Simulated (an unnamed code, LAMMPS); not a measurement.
# How settings change the result for amorphous polyacrylonitrile (as short chains C14N4H18) at 400 K (108 atoms)

Aim: see how far forces, energy, pressure and gap of amorphous polyacrylonitrile (as short chains C14N4H18) at 400 K (108 atoms) move when the settings change, and what each change costs. A setting counts as converged where the r.m.s. difference of forces stays under 1 % of the r.m.s. force.

Calculated with the unnamed code; Kohn-Sham DFT, PBE+D4, PAW (set soft_2), plane waves.

Report form: the programs' logs are mostly left out.

## Step 1: Starting point

The cell holds 108 atoms: 42 C, 12 N and 54 H. Cell: a = 10.456 Å, b = 10.456 Å, c = 10.456 Å, α = 90.0°, β = 90.0°, γ = 90.0°. 3 polyacrylonitrile chains of 4 units with methyl end groups placed at random, at 1.06 g/cm³; overlaps pushed apart, then 20 ps at 800 K with MMFF94 bonds, angles, torsions, charges and radii (Halgren, J. Comput. Chem. 17, 490 (1996)) in harmonic and 12-6 forms. Snapshot after 30 ps at 400 K and fixed volume.

Before any run, some limits are plain. The network of contacts between molecules at the start is that of the classical potential that made the cell, and needn't be the one that DFT or experiment would give. The density was typed from a rule of thumb and may lie off the real one at this temperature. Only the Γ point is sampled in the main run, in a cell whose shortest periodic width is 10 Å.

## Step 2: How the cell was made

A classical potential makes the cell.

This step: classical MD, MMFF94 bonds, angles, torsions, charges and radii (Halgren, J. Comput. Chem. 17, 490 (1996)) in harmonic and 12-6 forms; charges of ions scaled by 0.8 (LAMMPS 22 Jul 2025 - Update 4).

File in.lmp:

```
# amorphous polyacrylonitrile
units real
atom_style full
boundary p p p
bond_style harmonic
angle_style harmonic
dihedral_style opls
improper_style harmonic
special_bonds lj 0 0 0.5 coul 0 0 0.75
read_data data.lmp
neigh_modify delay 0 every 1 check yes one 4000
comm_modify cutoff 12.0
timestep 0.5
thermo_style custom step time temp pe press density
thermo_modify norm yes
# push overlapping molecules apart
pair_style soft 2.6
pair_coeff * * 0.0
variable a equal ramp(1,60)
fix ad all adapt 1 pair soft a * * v_a
velocity all create 800 652225 mom yes dist gaussian
fix lim all nve/limit 0.03
fix lan all langevin 800 800 50 652226 zero yes
thermo 1000
run 3000 post no
unfix ad
pair_style lj/cut/coul/long 9.0
pair_modify mix arithmetic tail yes
pair_coeff 1 1 0.0678 3.3680   # C
pair_coeff 2 2 0.0678 3.5530   # C
pair_coeff 3 3 0.0721 3.3270   # N
pair_coeff 4 4 0.0216 2.5400   # H
kspace_style pppm 1.0e-4
thermo 100
# [... 16 lines left out ...]
compute msd all msd com yes
thermo 7500
fix md all nvt temp 400 400 100
run 30000 post no
print "== T400: mean square displacement over the hold $(c_msd[4]:%.2f) A^2"
unfix md
uncompute msd
write_dump all custom T400.dump id type xs ys zs modify sort id
```

On the command line:

```
> lmp -in in.lmp -log none -nocite
```

The input also reads data.lmp (atoms, bonds and types; not printed here).

## Step 3: Plane-wave single point

The first run fixes the reference, at a cutoff of 420 eV.

File input.yaml:

```yaml
crystal:
  lattice:
    - [10.45608, 0.0, 0.0]
    - [0.0, 10.45608, 0.0]
    - [0.0, 0.0, 10.45608]
  atoms:
    - { symbol: C, position: [0.91725, 0.04382, 0.21168] }
    - { symbol: C, position: [0.86652, 0.17398, 0.17376] }
    - { symbol: C, position: [0.85108, 0.25633, 0.29244] }
    - { symbol: C, position: [0.97858, 0.32112, 0.31686] }
    - { symbol: "N", position: [0.06962, 0.38151, 0.33819] }
    - { symbol: C, position: [0.74833, 0.35814, 0.26669] }
    - { symbol: C, position: [0.64892, 0.3952, 0.36354] }
    - { symbol: C, position: [0.70563, 0.44856, 0.47126] }
    - { symbol: "N", position: [0.74963, 0.47595, 0.57318] }
    - { symbol: C, position: [0.57413, 0.27997, 0.41259] }
    - { symbol: C, position: [0.44468, 0.27358, 0.35859] }
    - { symbol: C, position: [0.45999, 0.24814, 0.23066] }
    - { symbol: "N", position: [0.47925, 0.21613, 0.1249] }
    - { symbol: C, position: [0.36416, 0.17277, 0.42455] }
    - { symbol: C, position: [0.29636, 0.20983, 0.54663] }
    - { symbol: C, position: [0.37194, 0.22879, 0.65937] }
    - { symbol: "N", position: [0.44176, 0.24846, 0.73917] }
    - { symbol: C, position: [0.19105, 0.10136, 0.58205] }
    - { symbol: H, position: [0.00796, 0.01809, 0.16095] }
    - { symbol: H, position: [0.94975, 0.03619, 0.31367] }
    - { symbol: H, position: [0.84212, 0.96253, 0.18884] }
    - { symbol: H, position: [0.92352, 0.23231, 0.10044] }
    - { symbol: H, position: [0.76766, 0.15213, 0.14825] }
    - { symbol: H, position: [0.81162, 0.18449, 0.36903] }
    - { symbol: H, position: [0.80329, 0.44803, 0.24649] }
    - { symbol: H, position: [0.70594, 0.32253, 0.1774] }
    - { symbol: H, position: [0.57557, 0.47162, 0.32833] }
    - { symbol: H, position: [0.62612, 0.19289, 0.38521] }
    - { symbol: H, position: [0.5721, 0.2783, 0.51658] }
    - { symbol: H, position: [0.38975, 0.36174, 0.37608] }
    - { symbol: H, position: [0.43041, 0.08938, 0.44243] }
    - { symbol: H, position: [0.28927, 0.13935, 0.35958] }
    - { symbol: H, position: [0.25099, 0.29577, 0.52592] }
    - { symbol: H, position: [0.15859, 0.13765, 0.67167] }
    - { symbol: H, position: [0.21529, 0.00418, 0.59145] }
    - { symbol: H, position: [0.11432, 0.10493, 0.51197] }
    - { symbol: C, position: [0.70276, 0.40098, 0.87908] }
    - { symbol: C, position: [0.70667, 0.2657, 0.88399] }
    - { symbol: C, position: [0.77673, 0.20318, 0.77303] }
    - { symbol: C, position: [0.90355, 0.25546, 0.75088] }
    - { symbol: "N", position: [0.99794, 0.30295, 0.71336] }
    - { symbol: C, position: [0.78102, 0.06339, 0.78654] }
    - { symbol: C, position: [0.64978, 0.99382, 0.7794] }
    - { symbol: C, position: [0.60164, 0.98032, 0.65239] }
    - { symbol: "N", position: [0.57878, 0.97258, 0.54149] }
    - { symbol: C, position: [0.66665, 0.85912, 0.81917] }
    - { symbol: C, position: [0.5644, 0.82216, 0.92279] }
    - { symbol: C, position: [0.43507, 0.83499, 0.86826] }
    - { symbol: "N", position: [0.33893, 0.85076, 0.82014] }
    - { symbol: C, position: [0.57979, 0.89444, 0.04785] }
    - { symbol: C, position: [0.53068, 0.81994, 0.15749] }
    - { symbol: C, position: [0.61343, 0.71027, 0.19299] }
    - { symbol: "N", position: [0.69649, 0.64725, 0.22383] }
    - { symbol: C, position: [0.52229, 0.89712, 0.26706] }
    - { symbol: H, position: [0.62639, 0.42837, 0.81008] }
    - { symbol: H, position: [0.78686, 0.45134, 0.84] }
    - { symbol: H, position: [0.67811, 0.44064, 0.97222] }
    - { symbol: H, position: [0.61069, 0.22773, 0.89454] }
    - { symbol: H, position: [0.77304, 0.23579, 0.96306] }
    - { symbol: H, position: [0.72488, 0.22587, 0.69034] }
    - { symbol: H, position: [0.83378, 0.03903, 0.87924] }
    - { symbol: H, position: [0.83249, 0.03314, 0.70988] }
    - { symbol: H, position: [0.57524, 0.04403, 0.82837] }
    - { symbol: H, position: [0.76238, 0.84506, 0.85642] }
    - { symbol: H, position: [0.65098, 0.7855, 0.74621] }
    - { symbol: H, position: [0.57191, 0.71793, 0.93633] }
    - { symbol: H, position: [0.5136, 0.97529, 0.03714] }
    - { symbol: H, position: [0.67815, 0.93261, 0.05949] }
    - { symbol: H, position: [0.44141, 0.79321, 0.1254] }
    - { symbol: H, position: [0.61944, 0.94699, 0.2797] }
    - { symbol: H, position: [0.44421, 0.96588, 0.25274] }
    - { symbol: H, position: [0.50182, 0.83308, 0.35312] }
    - { symbol: C, position: [0.34674, 0.5455, 0.07214] }
    - { symbol: C, position: [0.36045, 0.46654, 0.95263] }
    - { symbol: C, position: [0.2316, 0.40203, 0.92428] }
    - { symbol: C, position: [0.1997, 0.29164, 0.01021] }
    - { symbol: "N", position: [0.17867, 0.21113, 0.08435] }
    - { symbol: C, position: [0.11838, 0.49602, 0.90145] }
    [... 24 atom lines left out ...]
    - { symbol: H, position: [0.20579, 0.737, 0.41967] }
    - { symbol: H, position: [0.17246, 0.58753, 0.40713] }
    - { symbol: H, position: [0.94628, 0.61788, 0.47375] }
    - { symbol: H, position: [0.88861, 0.74744, 0.27189] }
    - { symbol: H, position: [0.06086, 0.72745, 0.23616] }
    - { symbol: H, position: [0.94291, 0.58926, 0.26356] }
kpoints:
  mp_grid: { grid: [1, 1, 1] }
hamiltonian:
  xc: pbe
  dispersion: d4
scf:
  occupations: { method: fixed }
output:
  forces: true
  stress: true
  populations: true
  dos:
    method: { smearing: { sigma: 0.15 } }
    de: 0.1
    projected: { site_lists: { C: [C], H: [H], "N": ["N"] } }
  eigenvalues: true
  write_density: true
  write_potential: true
  volumetric_format: npy
```

On the command line:

```
> dft run input.yaml --threads 4 --pin off --max-ram 8192MiB --backend cpu --events-out ev --progress --plain --runs-dir out
```

It took 12 s on 4 threads of Arm Neoverse V2, shared host; peak memory 1.1 GiB.

The program notes that the exchange-correlation potential is rough where the density is thin.

The run gave:

```yaml
free_energy: -16003.7000 eV
free_energy_per_atom: -148.1824 eV/atom
scf_cycles: 10
pressure: 3.835 GPa
r_m_s_force_component: 1.222 eV/Å
longest_force: 6.035 eV/Å
fermi_energy: -1.73 eV
spacing_of_highest_filled_and_lowest_empty_level: 5.788 eV
spilling_of_the_projection: 0.0125
```

The r.m.s. force component of 1.2 eV/Å and the pressure of 3.8 GPa set the scale for the differences below.

## Step 4: Functional RPBE+D4

This functional strengthens the gradient correction of exchange, which tends to weaken binding against PBE. Besides, the parameters of the dispersion term change with the functional.

This step: Kohn-Sham DFT, RPBE+D4, PAW (set soft_2), plane waves (unnamed code).

input.yaml: that of step 3 with these lines changed.

```diff
@@ -10,3 +10,3 @@
 hamiltonian:
-  xc: pbe
+  xc: rpbe
   dispersion: d4
@@ -23,4 +23 @@
   eigenvalues: true
-  write_density: true
-  write_potential: true
-  volumetric_format: npy
```

Run time: 13 s. Hardware: 4 threads; peak memory 1.1 GiB.

Forces differ from the reference by 91 meV/Å r.m.s., 7.5 % of their size; the pressure by +0.51 GPa and the gap by +0.099 eV.

## Step 5: K-mesh 2×2×2

A denser mesh tests the sampling of the Brillouin zone.

This step: Kohn-Sham DFT, PBE+D4, PAW (set soft_2), plane waves (unnamed code).

input.yaml, the sections that differ from step 4:

```yaml
kpoints:
  mp_grid: { grid: [2, 2, 2] }
hamiltonian:
  xc: pbe
  dispersion: d4
output:
  forces: true
  stress: true
  populations: true
  dos:
    method: { smearing: { sigma: 0.08 } }
    de: 0.1
    projected: { site_lists: { C: [C], H: [H], "N": ["N"] } }
  eigenvalues: true
# crystal, scf: as in step 4
```

The job ended after 85 s (4 threads; peak memory 5.8 GiB).

Forces differ from the reference by 3.6 meV/Å r.m.s., 0.29 % of their size, well within a tolerance of 1 %; the energy by -0.12 meV/atom and the gap by -0.045 eV. It took 85 s and 10 cycles; the reference's time can't be set against it, since the two runs asked for unlike analyses.

## Step 6: Support functions medium

With localised support functions most steps grow linearly with size, though the diagonalisation grows faster unless the density matrix is cut; this run measures error and cost at this size.

This step: Kohn-Sham DFT, PBE+D4, PAW (set soft_2), localised support functions (medium) (unnamed code).

input.yaml, the sections that differ from step 5:

```yaml
kpoints:
  mp_grid: { grid: [1, 1, 1] }
scf:
  occupations: { method: fixed }
  eigensolver: { kind: { support_functions: { accuracy: medium } } }
  max_iter: 150
output:
  forces: true
  stress: true
  populations: true
  dos:
    method: { smearing: { sigma: 0.15 } }
    de: 0.1
    projected: { site_lists: { C: [C], H: [H], "N": ["N"] } }
  eigenvalues: true
# crystal, hamiltonian: as in step 5
```

Elapsed: 75 s, on 4 threads; peak memory 1.8 GiB.

The program notes that the band table was not solved further than the SCF left it and it switched symmetry off.

Keys that differ from the reference: support_functions.accuracy = "medium" and scf.max_iter = 150.

Forces differ from the reference by 6.5 meV/Å r.m.s., 0.53 % of their size, within a tolerance of 1 %; the energy by -3.7 meV/atom and the pressure by -0.032 GPa. It took 75 s and 14 cycles; the reference's time can't be set against it, since the two runs asked for unlike analyses.

## Step 7: Functional LDA (no dispersion)

LDA has no gradient correction and tends to overbind. Besides, the dispersion term is dropped.

This step: Kohn-Sham DFT, LDA, PAW (set soft_2), plane waves (unnamed code).

input.yaml, the sections that differ from step 6:

```yaml
hamiltonian:
  xc: lda
scf:
  occupations: { method: fixed }
output:
  forces: true
  stress: true
  populations: intrinsic
  dos:
    method: { smearing: { sigma: 0.15 } }
    de: 0.1
    projected: { site_lists: { C: [C], H: [H], "N": ["N"] } }
  eigenvalues: true
# crystal, kpoints: as in step 6
```

The job ended after 9.3 s (4 threads; peak memory 1 GiB; 35 s of CPU time).

Keys that differ from the reference: hamiltonian.dispersion removed and hamiltonian.xc = "lda".

Forces differ from the reference by 246 meV/Å r.m.s., 20 % of their size; the pressure by -2.1 GPa and the gap by -0.24 eV.

## Step 8: Dispersion D3(BJ)

One dispersion term is swapped for another; the reference holds D4. Such a term doesn't depend on the density, so the levels stay.

This step: Kohn-Sham DFT, PBE+D3(BJ), PAW (set soft_2), plane waves (unnamed code).

input.yaml, the sections that differ from step 7:

```yaml
hamiltonian:
  xc: pbe
  dispersion: d3bj
output:
  forces: true
  stress: true
  populations: true
  dos:
    method: { smearing: { sigma: 0.1 } }
    de: 0.1
    projected: { site_lists: { C: [C], H: [H], "N": ["N"] } }
  eigenvalues: true
# crystal, kpoints, scf: as in step 7
```

Run time: 9.2 s. Hardware: 4 threads; peak memory 1.1 GiB; 35 s of CPU time.

Forces differ from the reference by 2.4 meV/Å r.m.s., 0.20 % of their size; the pressure by -0.099 GPa.

(Continued in part 2 of 3.)

[Logs are printed without paths, hosts, clocks, repeated set-up lines and the standing remarks that a program may print on its own settings, such as how far it seeks lower states.]

[Hosts, paths, dates, database ids (printed as entryN), source tags and the programs' standing remarks are cut or masked in the printed files.]

[The MMFF94 radii named for the starting cell were scaled by 0.96; in molecules described by MMFF94, hydrogen bound to N, O or S took a small fixed 12-6 site in their place.]
